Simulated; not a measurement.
# Simulated XPS, UPS and emission spectra of GeSb2Te4, part 3 of 3

What would valence photoemission of GeSb2Te4 look like, and what sets its shape?

DFT, PBE, plane-wave PAW, default files, scalar-relativistic (the session's first sound run).

So far. Step 2 (Self-consistent run, DOS and bands): The DOS rests on a finite mesh, so a small value at the Fermi level is uncertain. At the Fermi level the DOS is 0.42 states/eV a cell, and on the broadened curves Te 5p holds 51 % of the total there.

**6. Other settings**

This step: DFT, PBE, plane-wave PAW, default files, scalar-relativistic; changed: scf.occupations.method = "tetrahedron_uncorrected", basis.ecutwfc = "450 eV".

Some settings are changed to see whether the read-outs move.

Input file input.yaml:

```yaml
crystal:
  lattice:
    - [2.1592890373, 1.246666107, 13.2280394098]
    - [-2.1592890373, 1.246666107, 13.2280394098]
    - [0.0, -2.4933322139, 13.2280394098]
  atoms:
    - { symbol: Te, position: [0.708972, 0.708972, 0.708972] }
    - { symbol: Te, position: [0.291028, 0.291028, 0.291028] }
    - { symbol: Te, position: [0.569683, 0.569683, 0.569683] }
    - { symbol: Te, position: [0.430317, 0.430317, 0.430317] }
    - { symbol: Sb, position: [0.859411, 0.859411, 0.859411] }
    - { symbol: Sb, position: [0.140589, 0.140589, 0.140589] }
    - { symbol: Ge, position: [0.0, 0.0, 0.0] }
kpoints:
  mp_grid: { grid: [10, 10, 10] }
scf:
  occupations: { method: tetrahedron_uncorrected }
  n_extra_bands: 18
hamiltonian:
  xc: pbe
  pseudopotentials: { kind: paw }
output:
  forces: true
  stress: true
  dos:
    projected: true
    de: 0.05
    e_range: [-30, 12]
    nscf_kmesh: { grid: [16, 16, 16] }
basis:
  ecutwfc: "450 eV"
```

Launch:

```console
> dft run input.yaml --threads 4 --pin off --max-ram 8192MiB --backend cpu --events-out ev --progress --plain --runs-dir out
```

Numbers of over 12 decimals in the logs are rounded to 6 here.

What it wrote:

```text
[...]
Crystal: 7 atoms, lattice volume = 213.652 Å³
Basis set: ecut = 450 eV, 4659 PW (Γ), FFT grids on a1−a3, a2−a3, a3, exchange–correlation on 60×60×192 points (8 copies of the dense FFT grid, shifted against one another)
Bands: 72, of which v1, the nominal top of the filled ones, is band 54 counted from 1 (53 counted from 0)
Symmetry: 12 space group operations
[...]
k-points: 116 of 1000
[...]
SCF iter   1: F=—  HF=-45183.755640 eV  |F-HF|=—  |Δ(HF+E_count)|=         —  Δρ=2.84e-3  dr2=1.72e-1  ethr=1.77e-3  ⟨swp⟩=6.7  Hψ=34194  notcnv=0  defer=664
[...]
SCF iter   9: F=-45183.737431 eV  HF=-45183.737431 eV  |F-HF|=4.88e-9  |Δ(HF+E_count)|=   1.07e-7  Δρ=2.11e-6  dr2=1.61e-8  ethr=9.26e-11  ⟨swp⟩=12.2  Hψ=42339  notcnv=0
SCF 1 converged in 9 iterations: F = -45183.737431 eV  dr2 = 1.61e-8
[...]
SCF converged after 9 iterations
Free energy (F): -45183.737431 eV
[...]
Internal energy: -45183.737316 eV  (E = F + TS)
E sigma→0 (E₀):  -45183.737431 eV
Entropy (-TS):   -0.000115 eV (-0.016 meV/atom)
Fermi energy:    9.377342 eV
[...]
--- Forces (eV/Å), atoms counted from 1 ---
  atom   1  Te     0.00000000    -0.00000000    -0.11449092
  atom   2  Te     0.00000000     0.00000000     0.11449092
  atom   3  Te     0.00000000     0.00000000     0.03512069
  atom   4  Te     0.00000000    -0.00000000    -0.03512069
  atom   5  Sb     0.00000000    -0.00000000    -0.03884787
  atom   6  Sb     0.00000000     0.00000000     0.03884787
  atom   7  Ge     0.00000000     0.00000000     0.00000000
  max |Σ_I F_I| component: 2.78e-17 eV/Å
--- Stress (GPa, compression-positive) ---
        0.031271       0.000000      -0.000000
        0.000000       0.031271      -0.000000
       -0.000000      -0.000000      -0.100566
  P = ⅓ Tr σ = -0.0127 GPa (-0.127 kbar)
--- Band table (eV; the first three rows and the last of 116) ---
  k-point 0: bands = [... 50 lower, 8.3443, 8.3443, 8.5083, 9.2720, 9.4978, 9.4978, 10.0972, 10.5897, ... 14 higher]
  k-point 1: bands = [... 50 lower, 8.2321, 8.5851, 8.6941, 9.3574, 9.4163, 9.4977, 10.1602, 10.9991, ... 14 higher]
  k-point 2: bands = [... 50 lower, 8.0624, 8.5097, 8.8182, 9.2617, 9.6803, 9.9067, 10.1913, 11.4803, ... 14 higher]
  k-point 115: bands = [... 50 lower, 8.3020, 8.5594, 8.5594, 9.2483, 9.2483, 9.6289, 9.6639, 10.9737, ... 14 higher]
```

Run time: 2.2 min. Hardware: 4 threads of Arm Neoverse V1, shared host; peak memory 3 GiB.

This step gave:

```
free energy                                    : -45183.7374 eV
Fermi energy                                   : 9.377 eV
pressure                                       : -0.01267 GPa
share of occupied states in no projected shell : 0.0038 of the occupied states in the window
DOS at the Fermi level                         : 0.4953 states/eV/cell
```

Simulated valence spectra by photon energy, shown to 13 eV, since a deeper line would dwarf them at some energies; the 100 % can be that line's tail at the edge; this run's widths, added to any smearing of the DOS itself: Gaussian 0.6 eV, Lorentzian 0.2 eV plus 0.08 an eV of depth. Intensity against binding energy, zero at the Fermi level; values in % of the maximum within 13 eV:

```tsv
binding energy (eV)	21.2 eV	40.8 eV	1486.7 eV	2984.3 eV	8047.8 eV
-1	3.40	3.72	5.29	4.70	3.96
0	32.8	34.4	36.5	36.6	32.9
1	83.5	85.0	86.5	87.1	77.7
2	81.5	81.3	83.6	83.0	73.1
3	98.6	98.5	98.9	98.9	86.8
4	86.1	86.3	86.0	85.9	75.0
5	44.9	45.7	47.6	47.2	41.5
6	12.1	15.0	21.1	20.9	20.7
7	7.78	16.5	30.9	32.2	36.2
8	9.00	22.7	45.5	48.5	56.7
9	6.96	19.2	45.6	49.7	61.7
10	6.51	21.6	56.5	62.2	79.1
11	5.16	25.3	69.9	77.3	99.0
12	-	22.1	61.9	67.9	86.7
```

Maxima picked by a test of local sharpness, so broad peaks and shoulders can be missing; peaks within 0.45 eV of a curve's cut are left out. Valence peaks, by row:

```tsv
photon energy (eV)	binding energy (eV)	height (% of the maximum within 13 eV)	main shell	its share (%)
21.2	7.75	9.394	Te 5p	84.93
21.2	3.2	100	Te 5p	76.88
21.2	0.9	83.95	Te 5p	75.6
40.8	24.6	65.6	Ge 3d	99.7
40.8	10.85	25.49	Te 5s	58.4
40.8	7.8	23.26	Te 5p	33.46
40.8	3.2	100	Te 5p	74.78
40.8	0.85	85.71	Te 5p	72.2
1487	29.3	632.6	Sb 4d	98.64
1487	24.7	201.1	Ge 3d	76.89
1487	10.85	70.46	Te 5s	71.24
1487	7.9	45.8	Ge 4s	30.67
1487	3.2	100	Te 5p	67.29
1487	0.85	87.38	Te 5p	63.73
2984	29.3	350.7	Sb 4d	99.16
2984	24.75	75.87	Ge 3d	64.89
2984	10.85	77.94	Te 5s	75.31
2984	7.9	48.81	Ge 4s	30.74
2984	3.2	100	Te 5p	68.46
2984	0.8	88.16	Te 5p	64.25
8048	29.3	111.5	Sb 4d	99.28
8048	10.85	100	Te 5s	80.09
8048	7.95	56.8	Sb 5s	35.09
8048	3.2	87.66	Te 5p	66.79
8048	0.8	78.97	Te 5p	61.35
```

Spectra as before, but with a recipe of its own (widths, and in some runs the light), which changes peak heights and what is resolved: Gaussian 0.6 eV, Lorentzian 0.2 eV plus 0.08 times the binding energy, unpolarised light, analyser at 90°, Fermi edge at 77 K; some photon energies differ too.

The two runs compared:

```tsv
quantity	this run	base run	difference
DOS at the Fermi level (states/eV/cell)	0.4953	0.422	0.0733
```

The free energy moves by 0.8 meV an atom against the base run, the DOS at the Fermi level from 0.42 to 0.50 states/eV.

**7. Other settings**

This step: DFT, revpbe, plane-wave PAW, default files, scalar-relativistic; changed: scf.mixing.preconditioner = "local_kerker", hamiltonian.xc = "revpbe".

Some settings are changed to see whether the read-outs move.

Edit input.yaml of step 6 so:

```diff
@@ -16,6 +16,7 @@
 scf:
-  occupations: { method: tetrahedron_uncorrected }
+  occupations: { method: fermi_dirac, width: 0.05 }
   n_extra_bands: 18
+  mixing: { preconditioner: local_kerker }
 hamiltonian:
-  xc: pbe
+  xc: revpbe
   pseudopotentials: { kind: paw }
@@ -29,3 +30 @@
     nscf_kmesh: { grid: [16, 16, 16] }
-basis:
-  ecutwfc: "450 eV"
```

What it wrote:

```text
[...]
Crystal: 7 atoms, lattice volume = 213.652 Å³
Basis set: ecut = 420 eV, 4191 PW (Γ), FFT grids on a1−a3, a2−a3, a3, exchange–correlation on 60×60×180 points (8 copies of the dense FFT grid, shifted against one another)
Bands: 72, of which v1, the nominal top of the filled ones, is band 54 counted from 1 (53 counted from 0)
Symmetry: 12 space group operations
[...]
k-points: 116 of 1000
[...]
SCF iter   1: F=—  HF=-45225.354086 eV  |F-HF|=—  |Δ(HF+E_count)|=         —  Δρ=3.00e-3  dr2=1.47e-1  ethr=1.77e-3  ⟨swp⟩=6.4  Hψ=33817  notcnv=0  defer=696
[...]
SCF iter   8: F=-45225.338782 eV  HF=-45225.338782 eV  |F-HF|=6.77e-10  |Δ(HF+E_count)|=   1.37e-7  Δρ=2.68e-6  dr2=2.28e-8  ethr=9.26e-11  ⟨swp⟩=17.0  Hψ=47689  notcnv=0
SCF 1 converged in 8 iterations: F = -45225.338782 eV  dr2 = 2.28e-8
[...]
SCF converged after 8 iterations
Free energy (F): -45225.338782 eV
[...]
Internal energy: -45225.323001 eV  (E = F + TS)
E sigma→0 (E₀):  -45225.330892 eV
Entropy (-TS):   -0.015781 eV (-2.254 meV/atom)
Fermi energy:    9.479125 eV
[...]
--- Forces (eV/Å), atoms counted from 1 ---
  atom   1  Te     0.00000000    -0.00000000    -0.13030573
  atom   2  Te     0.00000000     0.00000000     0.13030573
  atom   3  Te     0.00000000     0.00000000     0.03195947
  atom   4  Te     0.00000000    -0.00000000    -0.03195947
  atom   5  Sb     0.00000000    -0.00000000    -0.08620763
  atom   6  Sb     0.00000000     0.00000000     0.08620763
  atom   7  Ge    -0.00000000     0.00000000    -0.00000000
  max |Σ_I F_I| component: 8.41e-29 eV/Å
--- Stress (GPa, compression-positive) ---
        0.971019       0.000000      -0.000000
        0.000000       0.971019      -0.000000
       -0.000000      -0.000000       0.746673
  P = ⅓ Tr σ = 0.8962 GPa (8.962 kbar)
--- Band table (eV; the first three rows and the last of 116) ---
  k-point 0: bands = [... 50 lower, 8.4106, 8.4106, 8.6095, 9.3607, 9.5742, 9.5742, 10.1872, 10.6714, ... 14 higher]
  k-point 1: bands = [... 50 lower, 8.3107, 8.6620, 8.7563, 9.4371, 9.5016, 9.5882, 10.2421, 11.0817, ... 14 higher]
  k-point 2: bands = [... 50 lower, 8.1414, 8.5760, 8.9033, 9.3396, 9.7558, 9.9910, 10.2785, 11.5662, ... 14 higher]
  k-point 115: bands = [... 50 lower, 8.3938, 8.6218, 8.6218, 9.3278, 9.3278, 9.7214, 9.7580, 11.0592, ... 14 higher]
```

It took 2.1 min on 4 threads; peak memory 2.8 GiB.

Numbers from this step:

```yaml
free_energy: -45225.3388 eV
energy_at_zero_smearing: -45225.3309 eV
smearing_term_ts: 0.01578 eV
fermi_energy: 9.479 eV
pressure: 0.8962 GPa
share_of_occupied_states_in_no_projected_shell: 0.0039 of the occupied states in the window
dos_at_the_fermi_level: 0.442 states/eV/cell
```

The DOS has structure finer than the step of the table below, so its rows give means over 2 eV, whole bins alone (the curve runs from -30.0 to 6.22 eV). Peaks (eV: height): total -29.4: 176, -24.7: 100; Te 5p -3.3: 4.43, -1.3: 3.16, -0.9: 3.34, 0.5: 3.37; Te 5s -11.8: 4.33, -10.6: 6.82, -9.6: 1.49; Sb 5p 0.3: 1.83, 2.2: 2.19, 2.4: 2.06, 3.0: 2.09; Sb 5s -9.7: 4.51, -8.8: 1.66.

Table of DOS by E, zero at the Fermi level; means over each step; 7 of 9 lines; values in states/eV/cell:

```tsv
E (eV)	total	Te 5p	Te 5s	Sb 5p	Sb 5s	Ge 4p	Ge 4s
-26	0	0	0	0	0	0	0
-24	5.00	8.0e-4	2.9e-4	3.1e-6	0	2.2e-5	0
-22	0	0	0	0	0	0	0
-20	0	0	0	0	0	0	0
-18	0	0	0	0	0	0	0
-16	0	0	0	0	0	0	0
-14	0.0987	0.00306	0.0655	0.00298	0.0237	0.00109	0.00232
-12	2.46	0.127	1.81	0.159	0.221	0.0558	0.0869
-10	2.56	0.174	1.38	0.112	0.754	0.102	0.0385
-8	1.68	0.302	0.199	0.0416	0.591	0.00437	0.536
-6	0.801	0.366	0.0638	0.232	0.0193	0.0289	0.0889
-4	4.78	3.10	0.0752	1.14	0.0847	0.321	0.0365
-2	4.60	2.74	0.141	0.973	0.112	0.539	0.0434
0	4.26	2.51	0.113	1.03	0.133	0.237	0.125
2	3.43	1.12	0.0785	1.24	0.0396	0.540	0.0274
4	5.10	1.23	0.0556	0.849	0.0104	0.951	0.00647
```

Side by side:

```tsv
quantity	this run	base run	difference
DOS at the Fermi level (states/eV/cell)	0.442	0.422	0.0200
```

**8. Summary of results**

```json
{
 "least gap on the mesh and the path": "under 0.05 eV or none",
 "strongest listed peak within 13 eV of the zero, at 1486.7 eV": "10.7 eV binding, mostly Te 5s",
 "strongest listed peak within 13 eV of the zero, at 21.2 eV": "3.2 eV binding, mostly Te 5p",
 "PBE (2.7 min on 4 threads)": "no clear gap, highest Al Kα peak within 13 eV at 10.7 eV (Te 5s)",
 "PBEsol (2.5 min on 4 threads)": "no clear gap, highest Al Kα peak within 13 eV at 3.2 eV (Te 5p)",
 "r²SCAN (4.4 min on 4 threads)": "no clear gap, highest Al Kα peak within 13 eV at 3.5 eV (Te 5p)",
 "other settings (2.2 min on 4 threads)": "no clear gap, highest Al Kα peak within 13 eV at 3.2 eV (Te 5p)",
 "other settings #2 (2.1 min on 4 threads)": "no clear gap, highest Al Kα peak within 13 eV at 3.2 eV (Te 5p)"
}
```

In words: GeSb2Te4 is without a gap at the base level, and its valence spectrum changes with photon energy as the shells' cross sections do. At 21.2 eV the valence spectrum has its highest listed peaks within 10.8 eV at 0.8 eV (Te 5p), 3.2 eV (Te 5p) and 3.9 eV (Te 5p). At 1486.7 eV the valence spectrum has its highest listed peaks within 13 eV at 0.8 eV (Te 5p), 3.2 eV (Te 5p), 9.7 eV (Sb 5s), 10.7 eV (Te 5s) and 11.8 eV (Te 5s), and the deeper Sb 4d line at 29.4 eV is higher still (without the spin–orbit splitting that a measurement shows). The shell named is the one with most of the intensity, cross sections included, not always the one with most states there. In the main run, from 1486.7 eV towards hard X-rays the Te 5s share grows by 23 points, as its cross section falls more slowly with photon energy than those of the shells it gains on. At 21.2 eV the area is led by Te 5p (75 %), at 9251.7 eV by Te 5s (29 %), since cross sections fall faster with photon energy for shells of higher angular momentum. Kohn–Sham levels aren't quasiparticle energies, so peak positions are approximate. Semilocal functionals underbind filled localised shells, so the Sb 4d and Ge 3d peak should lie deeper in a measurement, and spin–orbit coupling splits d and f lines of heavy atoms. Each run has its own recipe for the spectra (widths, photon energies, in some runs the light), so peak heights and places can differ between runs for that reason too. The structure comes from a computed Materials Project entry, not from a measurement. Spin–orbit coupling is left out, which matters for the heavy atoms here.

[Logs are printed without paths, hosts, clocks, repeated set-up lines and the standing remarks that a program may print on its own settings, such as how far it seeks lower states.]

[Hosts, paths, dates, database ids (printed as entryN), source tags and the programs' standing remarks are cut or masked in the printed files.]

[Maps of the electrostatic potential energy from the program leave out the sawtooth potential of an applied field or a dipole correction, so their vacuum need not be flat; work functions include it.]

[Peak lists hold at most the 14 tallest peaks of each spectrum; further lines can be left out.]
